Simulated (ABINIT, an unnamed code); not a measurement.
# Tb (P6_3/mmc): phonons and their coupling to the electrons, part 6 of 6

How strong is the electron-phonon coupling in Tb (P6_3/mmc)?

ABINIT 10.8.3; DFT PBE, scalar-relativistic, plane waves, PseudoDojo norm-conserving, 4f in core pseudopotentials.

So far, electron-phonon coupling constant: step 10 (electron-phonon sums) 0.923; step 11 (integration Gaussian, broadening 0.005 Ha) 0.795; step 12 (integration Gaussian, broadening 0.01 Ha) 0.586. Also logarithmic mean frequency weighted by the coupling (K): step 10 101; step 11 97.7; step 12 98.3.

## 14. The same in the unnamed code

A second program on the same cell, potentials, cutoff and meshes tests the implementation of the phonon response, not its convergence. Its couplings are summed in its own way.

This step: DFT PBE, scalar-relativistic, plane waves, norm-conserving pseudopotentials, 4f in core (unnamed code).

Contents of input.yaml:

```yaml
crystal:
  lattice:
    - [3.6194902802, 0.0, 0.0]
    - [-1.8097451401, 3.1345705314, 0.0]
    - [0.0, 0.0, 5.6821845907]
  atoms:
    - { symbol: Tb, position: [0.3333333333, 0.6666666667, 0.25] }
    - { symbol: Tb, position: [0.6666666667, 0.3333333333, 0.75] }
kpoints:
  mp_grid: { grid: [9, 9, 6] }
hamiltonian:
  xc: pbe
  pseudopotentials:
    kind: nc
    paw: { Tb: "pseudopotentials/pbe/nc/lanthanide_3plus/Tb.nc.paw" }
    accuracy: standard
scf:
  occupations: { method: gaussian, width: 0.27211 }
output:
  eigenvalues: true
basis:
  ecutwfc: 571.439
phonons:
  method: dfpt
  qmesh: [3, 3, 2]
  temperatures: { t_max: 1000, t_step: 50 }
  qpath:
    path:
      - [[0.0, 0.0, 0.0], [0.5, 0.0, 0.0], [0.33333333, 0.33333333, 0.0], [0.0, 0.0, 0.0], [0.0, 0.0, 0.5], [0.5, 0.0, 0.5], [0.33333333, 0.33333333, 0.5], [0.0, 0.0, 0.5]]
      - [[0.5, 0.0, 0.5], [0.5, 0.0, 0.0]]
      - [[0.33333333, 0.33333333, 0.5], [0.33333333, 0.33333333, 0.0]]
    npoints: 10
  electrical_resistivity: { temperatures: [77, 300], mesh: [18, 18, 12] }
```

Run with:

```bash
$ dft run input.yaml --threads 4 --pin off --max-ram 16384MiB --backend cpu --events-out ev --progress --plain --runs-dir out
```

Numbers of over 12 decimals in the logs are rounded to 6 here.

The log of the run:

```text
Warning: basis.ecutwfc = 571.439 eV is below the records' recommended 680.284656 eV, and the density's cutoff is lower with it unless basis.ecutrho_ratio is high enough to keep the records' density cutoff: compare with a run at a higher cutoff
Engine: dft, aarch64-unknown-linux-gnu
Pseudopotentials: kind: nc
Pseudopotential: Tb, nc, valence charge 11, recommended cutoff 680.284656 eV (normal), <dir>
Functional definition: PBE
  parameter kappa = 0.804
  parameter beta = 0.066725
  exchange = pbe_x(kappa = kappa, mu = beta*pi^2/3)
  correlation = pbe_c(beta = beta)
Crystal: 2 atoms, lattice volume = 64.467 Å³
Basis set: ecut = 571.439 eV, 1973 PW (Γ), exchange–correlation on 60×60×96 points (8 copies of the dense FFT grid, shifted against one another)
Bands: 15, of which v1, the nominal top of the filled ones, is band 11 counted from 1 (10 counted from 0)
Symmetry: 24 space group operations
k-points: 48 of 486
Non-local potential: Tb, projectors of the file, l = 0: 2, l = 1: 2, l = 2: 2, l = 3: 1
Initial density: superposition of atomic densities (chi_scale 0.1, normalization cell)
Initial wavefunctions: pseudopotential atomic-orbital guess
Functional: x = pbe(κ = 0.804, μ = 0.219515), c = pbe(β = 0.066725)
SCF iter   1: F=—  HF=-2320.948510 eV  |F-HF|=—  |Δ(HF+E_count)|=         —  Δρ=1.13e-2  dr2=1.18e-1  ethr=3.10e-3  ⟨swp⟩=4.9  Hψ=3188  notcnv=0
preconditioner: auto → Kerker (q_TF=auto, 2.281 Å⁻¹)  [metal: Δε(μ)=0.068 eV  Ē_g=2.745 eV  σ=0.272 eV  W_gap=0.14  n_scr=10 (ndim 8)  ℏωp=11.3 eV  f_vac=0.000  D(μ)=3.49/eV (n_scr^D=34)]
SCF iter   2: F=—  HF=-2320.932036 eV  |F-HF|=—  |Δ(HF+E_count)|=   1.65e-2  Δρ=7.34e-3  dr2=5.04e-2  ethr=5.37e-4  ⟨swp⟩=1.2  Hψ=1114  notcnv=0
SCF iter   3: F=—  HF=-2320.922803 eV  |F-HF|=—  |Δ(HF+E_count)|=   9.23e-3  Δρ=1.08e-3  dr2=5.69e-4  ethr=2.29e-4  ⟨swp⟩=2.6  Hψ=1223  notcnv=0
SCF iter   4: F=—  HF=-2320.922760 eV  |F-HF|=—  |Δ(HF+E_count)|=   4.26e-5  Δρ=8.89e-5  dr2=5.29e-6  ethr=2.59e-6  ⟨swp⟩=1.8  Hψ=1029  notcnv=0
SCF iter   5: F=—  HF=-2320.922760 eV  |F-HF|=—  |Δ(HF+E_count)|=   1.90e-7  Δρ=2.62e-5  dr2=4.30e-7  ethr=2.40e-8  ⟨swp⟩=2.6  Hψ=1271  notcnv=0
SCF iter   6: F=—  HF=-2320.922760 eV  |F-HF|=—  |Δ(HF+E_count)|=   2.14e-7  Δρ=3.74e-6  dr2=6.86e-9  ethr=1.96e-9  ⟨swp⟩=2.7  Hψ=1222  notcnv=0
SCF iter   7: F=—  HF=-2320.922760 eV  |F-HF|=—  |Δ(HF+E_count)|=  5.33e-10  Δρ=5.80e-7  dr2=1.41e-10  ethr=3.12e-11  ⟨swp⟩=2.0  Hψ=1258  notcnv=0
SCF iter   8: F=-2320.922760 eV  HF=-2320.922760 eV  |F-HF|=9.09e-13  |Δ(HF+E_count)|=  5.87e-11  Δρ=9.04e-8  dr2=4.98e-12  ethr=1.00e-12  ⟨swp⟩=7.3  Hψ=3964  notcnv=0
SCF 1 converged in 8 iterations: F = -2320.922760 eV  dr2 = 4.98e-12
NSCF: frozen V_eff on 48 k-points
NSCF: frozen V_eff on 100 k-points
DFPT response loops at q = (0, 0, 0) (fractional): preconditioner auto → Kerker (q_TF=auto, 2.281 Å⁻¹) (partly filled bands, converged f_vac=0.000); β = 1.00, the filter's whole step (`scf.mixing.beta` (0.50) is not read by the response loops under this deck's `scf.mixing.preconditioner`; to damp them name `kerker` or `kerker_dos`, under which they read `scf.mixing.beta`, and type it under 1.00, their step now; both keys bind the ground state too); Broyden in place of MSR1
NSCF: frozen V_eff on 200 k-points
DFPT response loops at q = (0, 0, -0.5) (fractional): mixed as the last ones told, above
NSCF: frozen V_eff on 360 k-points
DFPT response loops at q = (0, 0.333333, 0) (fractional): mixed as the last ones told, above
NSCF: frozen V_eff on 360 k-points
DFPT response loops at q = (0, 0.333333, -0.5) (fractional): mixed as the last ones told, above
NSCF: frozen V_eff on 360 k-points
DFPT response loops at q = (0.333333, 0.333333, 0) (fractional): mixed as the last ones told, above
NSCF: frozen V_eff on 360 k-points
DFPT response loops at q = (0.333333, 0.333333, -0.5) (fractional): mixed as the last ones told, above
SCF iter   1: F=—  HF=-2320.948510 eV  |F-HF|=—  |Δ(HF+E_count)|=         —  Δρ=1.13e-2  dr2=1.18e-1  ethr=3.10e-3  ⟨swp⟩=4.9  Hψ=3188  notcnv=0
SCF iter   2: F=—  HF=-2320.932036 eV  |F-HF|=—  |Δ(HF+E_count)|=   1.65e-2  Δρ=7.34e-3  dr2=5.04e-2  ethr=5.37e-4  ⟨swp⟩=1.2  Hψ=1114  notcnv=0
SCF iter   3: F=—  HF=-2320.922803 eV  |F-HF|=—  |Δ(HF+E_count)|=   9.23e-3  Δρ=1.08e-3  dr2=5.69e-4  ethr=2.29e-4  ⟨swp⟩=2.6  Hψ=1223  notcnv=0
SCF iter   4: F=—  HF=-2320.922760 eV  |F-HF|=—  |Δ(HF+E_count)|=   4.26e-5  Δρ=8.89e-5  dr2=5.29e-6  ethr=2.59e-6  ⟨swp⟩=1.8  Hψ=1029  notcnv=0
SCF iter   5: F=—  HF=-2320.922760 eV  |F-HF|=—  |Δ(HF+E_count)|=   1.90e-7  Δρ=2.62e-5  dr2=4.30e-7  ethr=2.40e-8  ⟨swp⟩=2.6  Hψ=1271  notcnv=0
SCF iter   6: F=—  HF=-2320.922760 eV  |F-HF|=—  |Δ(HF+E_count)|=   2.14e-7  Δρ=3.74e-6  dr2=6.86e-9  ethr=1.96e-9  ⟨swp⟩=2.7  Hψ=1222  notcnv=0
SCF iter   7: F=—  HF=-2320.922760 eV  |F-HF|=—  |Δ(HF+E_count)|=  5.33e-10  Δρ=5.80e-7  dr2=1.41e-10  ethr=3.12e-11  ⟨swp⟩=2.0  Hψ=1258  notcnv=0
SCF iter   8: F=-2320.922760 eV  HF=-2320.922760 eV  |F-HF|=1.36e-12  |Δ(HF+E_count)|=  6.14e-11  Δρ=9.00e-8  dr2=5.01e-12  ethr=1.00e-12  ⟨swp⟩=3.1  Hψ=1922  notcnv=0
SCF 2 converged in 8 iterations: F = -2320.922760 eV  dr2 = 5.01e-12
NSCF: frozen V_eff on 48 k-points
NSCF: frozen V_eff on 48 k-points
[...]
SCF converged after 8 iterations
Free energy (F): -2320.922760 eV
Harris-Foulkes:  -2320.922760 eV  (|F-HF|=9.09e-13)
Internal energy: -2320.792778 eV  (E = F + TS)
E sigma→0 (E₀):  -2320.857769 eV
Entropy (-TS):   -0.129982 eV (-64.991 meV/atom)
Fermi energy:    10.277081 eV
--- Per-component energies (eV) ---
  E_band       = -235.806419
  E_kinetic    = 560.663435
  E_local      = -1089.838615  (includes V_loc(G=0)·N_el)
  E_nonlocal   = 63.216691
  E_hartree    = 311.847953
  E_xc         = -585.830044
  E_vxc        = -393.543829  (∫ρ·V_xc dr)
  E_ewald      = -1580.852199
  E_smearing   = -0.129982  (= −TS)
  E_closure    = 0.000000  (closes the sum)
  Σ components = -2320.922760   (vs F -2320.922760, Δ=0.00e0)
--- Band table (eV; the first three rows and the last of 48) ---
  k-point 0: bands = [... 7 lower, -11.9434, 5.3630, 8.1550, 11.6423, 12.0229, 12.0229, 12.3599, 12.7176]
  k-point 1: bands = [... 7 lower, -11.9913, 5.5665, 8.0648, 11.3799, 11.9176, 11.9176, 12.1683, 12.5449]
  k-point 2: bands = [... 7 lower, -12.0126, 6.1340, 7.6683, 11.0799, 11.7027, 11.8332, 11.8332, 12.2043]
  k-point 47: bands = [... 7 lower, -12.0746, 9.7092, 9.7092, 9.9016, 9.9016, 10.8777, 10.8777, 13.1652]
--- Phonons (Γ-DFPT): 2 representative perturbations + reference (Σ response iterations 8) ---
  ASR residual: 3.398e-5 → 0.000e0 eV/Å²; symmetrization residual: 2.842e-14 eV/Å²
  ASR residual per site (eV/Å²): 3.40e-5 3.40e-5
  Γ frequencies (cm⁻¹): 0.00 0.00 0.00 61.32 61.32 103.94
--- Phonons (arbitrary-q DFPT): 6 irreducible q on the 3×3×2 mesh ---
  q = [0.0000, 0.0000, 0.0000] (star 1, of the zone-centre solve; hermiticity 1.80e-14, symmetrization 9.00e-15): -0.00 0.00 0.00 61.32 61.32 103.94
  q = [0.0000, 0.0000, -0.5000] (star 1, 2 solved perturbations in 148 linear systems a pass and spin channel, the states on 100 of 486 k-point pairs; hermiticity 1.69e-13, symmetrization 8.80e-14, the responses' own estimated error 2.0e-7 eV/Å²): 45.22 45.22 45.22 45.22 80.85 80.85
  q = [0.0000, 0.3333, 0.0000] (star 6, 3 solved perturbations on 180 of 486 k-point pairs; hermiticity 9.97e-10, symmetrization 4.77e-14, the responses' own estimated error 1.9e-7 eV/Å²): 48.35 51.59 83.52 86.14 91.34 101.95
  q = [0.0000, 0.3333, -0.5000] (star 6, 3 solved perturbations on 180 of 486 k-point pairs; hermiticity 9.24e-10, symmetrization 2.21e-14, the responses' own estimated error 1.9e-7 eV/Å²): 64.16 64.16 67.78 67.78 99.08 99.08
  q = [0.3333, 0.3333, 0.0000] (star 2, 2 solved perturbations in 256 linear systems a pass and spin channel, the states on 180 of 486 k-point pairs; hermiticity 8.02e-11, symmetrization 8.02e-11, the responses' own estimated error 1.9e-7 eV/Å²): 76.04 76.04 76.72 76.72 92.67 100.96
  q = [0.3333, 0.3333, -0.5000] (star 2, 2 solved perturbations in 256 linear systems a pass and spin channel, the states on 180 of 486 k-point pairs; hermiticity 5.21e-10, symmetrization 6.68e-13, the responses' own estimated error 2.0e-7 eV/Å²): 45.80 45.80 95.56 95.56 100.13 100.13
  sum rule: each row above includes the acoustic sum rule's correction from the zone centre's row sums; it moved no ω² by more than (0.24 cm⁻¹)²
  mesh force constants: q→R imaginary residual 0.00e0; ASR residual 3.398e-5 → 0.000e0 eV/Å²; symmetrization residual 1.776e-15 eV/Å²
  interpolated dispersion: 93 rows × 6 modes
  density of states and harmonic sums: on the 21×21×12 q-mesh, interpolated from the force constants of a 3×3×2 supercell (no non-analytic term)
  largest difference from the sums on the solved wave vectors: F 4.70e-2 eV, S 6.13e-5 and C_V 1.43e-5 eV/K
  zero-point energy: 0.028074 eV/cell   skipped modes (ω ≤ 0): 3   left out of the sums: 9.45e-5 of the cell's modes: C_V's classical limit lies that fraction below 3 k_B per atom; for a crystal, a wire or a layer, F and S can be off by more, and a phonons.interpolated_qmesh denser along its periods is the remedy for the sampling
--- Electrical resistivity: potentials and phonons of a 3×3×2 supercell ---
  scattering by harmonic phonons alone, with no dipole-dipole term; scattering by other electrons, impurities, surfaces and spin disorder is left out, and so is spin–orbit coupling
  the resistivity is that of a variational response, whose dependence on the energy is improved iteratively
  at the Fermi level of each mesh (of a tensor a third of its trace):
           mesh   spin    states/(eV spin)  plasma energy (eV)         λ      λ_tr    ħω_log (meV)
       18×18×12                     1.8605              4.3412    0.7861    0.8444           8.131
          9×9×6                     1.8701              4.1563    0.7879    0.8590           8.187
  resistivity on the deck's mesh, µΩ·cm:
     T (K)       trace/3  mesh converged            xx            yy            zz    lowest order   relaxation time
     77.00      1.2846e1              no      1.5411e1      1.5411e1      7.7169e0        1.3332e1          1.2517e1
    300.00      5.8151e1              no      6.9622e1      6.9622e1      3.5208e1        6.0088e1          5.6629e1
  mean free path at 77 K (of a tensor a third of its trace): 9.28 nm by what each carries, 8.37 by the Fermi surface alone
  Hall coefficient in a weak field at 77 K (a third of the trace): -1.217e-10 m³/C (as a tensor it moves by 15.0 % between the two finest meshes); by each state's relaxation time: -1.218e-10 m³/C; by a constant relaxation time: -1.066e-10 m³/C
  mean free path at 300 K (of a tensor a third of its trace): 2.04 nm by what each carries, 1.85 by the Fermi surface alone
  Hall coefficient in a weak field at 300 K (a third of the trace): -1.191e-10 m³/C (as a tensor it moves by 15.9 % between the two finest meshes); by each state's relaxation time: -1.195e-10 m³/C; by a constant relaxation time: -1.058e-10 m³/C
  the resistivity times a path that all electrons share, by the Fermi surface of the deck's mesh alone (a third of the trace): 1.085e-15 Ω·m²
  not converged in the mesh (λ_tr; the resistivity at 77 K by 14.44 %; the resistivity at 300 K by 14.87 %): between neighbouring meshes, the two finest first, λ moves by 0.22 %, λ_tr by 3.04 % and the resistivity by up to 14.87 %; an estimate, no bound, puts it up to 7.7e-7 % above the Boltzmann equation's exact value after up to 3 iterations (at most 30 are made, fewer where the estimate is under 1.0e-6 % of each spin channel's own resistivity)
  vibrations of 18 cells: unjudged by the run; compare a larger repeat
  the changes of the potential over all sites missed a rigid shift's by 0.00 % (the site terms' by 0.00 %)
  at the force constants' own smearing the fine mesh and the k-points of their solves give squared frequencies that differ by 1.2 % of the larger at the most, at (0, 0, -0.5)
```

Run time: 3.6 min. Hardware: 4 threads of Arm Neoverse V1, shared host; peak memory 2.5 GiB.

Read from the output:

- sum-rule residual before enforcement: 3.40e-5 eV/Å²
- mean frequency: 75.5 cm⁻¹
- Debye temperature (second moment): 145 K
- logarithmic mean frequency: 72.3 cm⁻¹
- electron-phonon coupling constant: 0.7861
- logarithmic mean frequency weighted by the coupling: 94.4 K
- lowest optical zone-centre mode: 61.32 cm⁻¹
- lowest mode on the q mesh (acoustic ones at the zone centre apart): 45.22 cm⁻¹
- vibrational entropy at 300 K: 51.49 J/(mol atoms K)

The alpha^2 F has structure finer than the step of the table below, so its rows give means over 0.25 meV, whole bins alone (the curve runs from 0.025 to 13.0 meV). Peaks (meV: height): 6.528: 0.642, 9.627: 0.508, 11.862: 0.7, 12.573: 1.04.

The alpha^2 F by phonon energy; means over each step:

phonon energy (meV), alpha^2 F and a bar:
```
     0.75       0.00 
     1.00       0.00 
     1.25       0.00 
     1.50       0.00 
     1.75       0.00 
     2.00       0.00 
     2.25       0.01 
     2.50       0.01 
     2.75       0.01 
     3.00       0.01 
     3.25       0.01 
     3.50       0.02 #
     3.75       0.02 #
     4.00       0.03 #
     4.25       0.03 #
     4.50       0.04 #
     4.75       0.05 ##
     5.00       0.06 ##
     5.25       0.08 ###
     5.50       0.10 ###
     5.75       0.16 ######
     6.00       0.35 ############
     6.25       0.57 ####################
     6.50       0.63 ######################
     6.75       0.61 #####################
     7.00       0.53 ##################
     7.25       0.50 ##################
     7.50       0.49 #################
     7.75       0.47 #################
     8.00       0.40 ##############
     8.25       0.32 ###########
     8.50       0.31 ###########
     8.75       0.35 ############
     9.00       0.39 ##############
     9.25       0.39 ##############
     9.50       0.46 ################
     9.75       0.45 ################
    10.00       0.36 #############
    10.25       0.34 ############
    10.50       0.35 ############
    10.75       0.38 #############
    11.00       0.33 ############
    11.25       0.33 ############
    11.50       0.35 ############
    11.75       0.45 ################
    12.00       0.51 ##################
    12.25       0.61 #####################
    12.50       0.86 ##############################
    12.75       0.54 ###################
```

## 15. The two compared: ABINIT PseudoDojo and the unnamed code, PseudoDojo

Numbers from this step:

| Property | Result |
| --- | --- |
| root-mean-square difference | 0.03 cm⁻¹ |
| largest difference | 0.06 cm⁻¹ |
| root-mean-square difference on the path | 0 cm⁻¹ |
| largest difference on the path | 0.1 cm⁻¹ |

The two runs side by side. Further quantities:

```
 quantity  ABINIT PseudoDojo  unnamed, PseudoDojo
        λ             0.9232               0.786
ω_log (K)              101.3                94.4
```

The interpolated bands of the two lie on top of each other.

At the solved wavevectors the largest difference (acoustic modes at Γ apart) is 0.06 % of the highest mode; λ differs by 17 %.

## 16. Results

| Item | Value |
| --- | --- |
| space group after relaxation | P6_3/mmc |
| volume per atom | 32.2 Å³ |
| highest optical zone-centre mode (no LO-TO term) | 103.9 cm⁻¹ |
| lowest optical zone-centre mode | 61.3 cm⁻¹ |
| q mesh | 3×3×2 |
| lowest mode on the q mesh (acoustic ones at the zone centre apart) | 45.3 cm⁻¹ |
| zero-point energy per atom | 14.0 meV |
| heat capacity at 300 K | 24.7 J/(mol atoms K) |
| vibrational entropy at 300 K | 51.5 J/(mol atoms K) |
| electron-phonon coupling constant | 0.923 |
| logarithmic mean frequency weighted by the coupling | 101.3 K |
| density of states at the Fermi level | 3.79 states/eV/cell |
| imaginary modes on the q mesh | none |
| largest difference from the unnamed code, PseudoDojo | 0.06 cm⁻¹ |

In words: These meshes don't fix the electron-phonon coupling of Tb (P6_3/mmc): λ on the q mesh runs from 0.59 to 0.92 with the way of summing. Tb (P6_3/mmc) is dynamically stable on the 3×3×2 mesh; its spectrum reaches 108 cm⁻¹. At the PBE level the optical modes of Tb (P6_3/mmc) at the zone centre run from 61 to 104 cm⁻¹. Along axes with an odd number of divisions the mesh misses the zone-boundary points at one half, where instabilities often lie; those are only interpolated. The base run prints -0.62 GPa, mostly the error of a finite basis; the relaxation, with a smoothed and higher cutoff, had brought the cell to rest. λ is 0.92 by tetrahedra on the dense mesh and 0.79 by the unnamed code's sums without a broadening; neither is converged in the meshes. ABINIT PseudoDojo and the unnamed code, PseudoDojo agree to 0.06 cm⁻¹ (0.06 % of the highest mode compared) on all solved modes but the acoustic ones at Γ. These are harmonic frequencies at zero temperature: anharmonic shifts and linewidths and thermal expansion are left out. Spin-orbit coupling is left out, which can matter for the heavy elements here. In a metal the frequencies hang on the k mesh and the smearing, most of all near Kohn anomalies. The 4f electrons are frozen in the core as for a trivalent ion, so their moments and any magnetic order are left out. The unnamed code warns that the cutoff lies 16 % under the one recommended for these files; agreement at one cutoff is not convergence.

[Host names and launcher messages were left out of these logs when they were recorded.]

[Logs are printed without paths, hosts, clocks, repeated set-up lines and the standing remarks that a program may print on its own settings, such as how far it seeks lower states.]

[Hosts, paths, dates, database ids (printed as entryN), source tags and the programs' standing remarks are cut or masked in the printed files.]
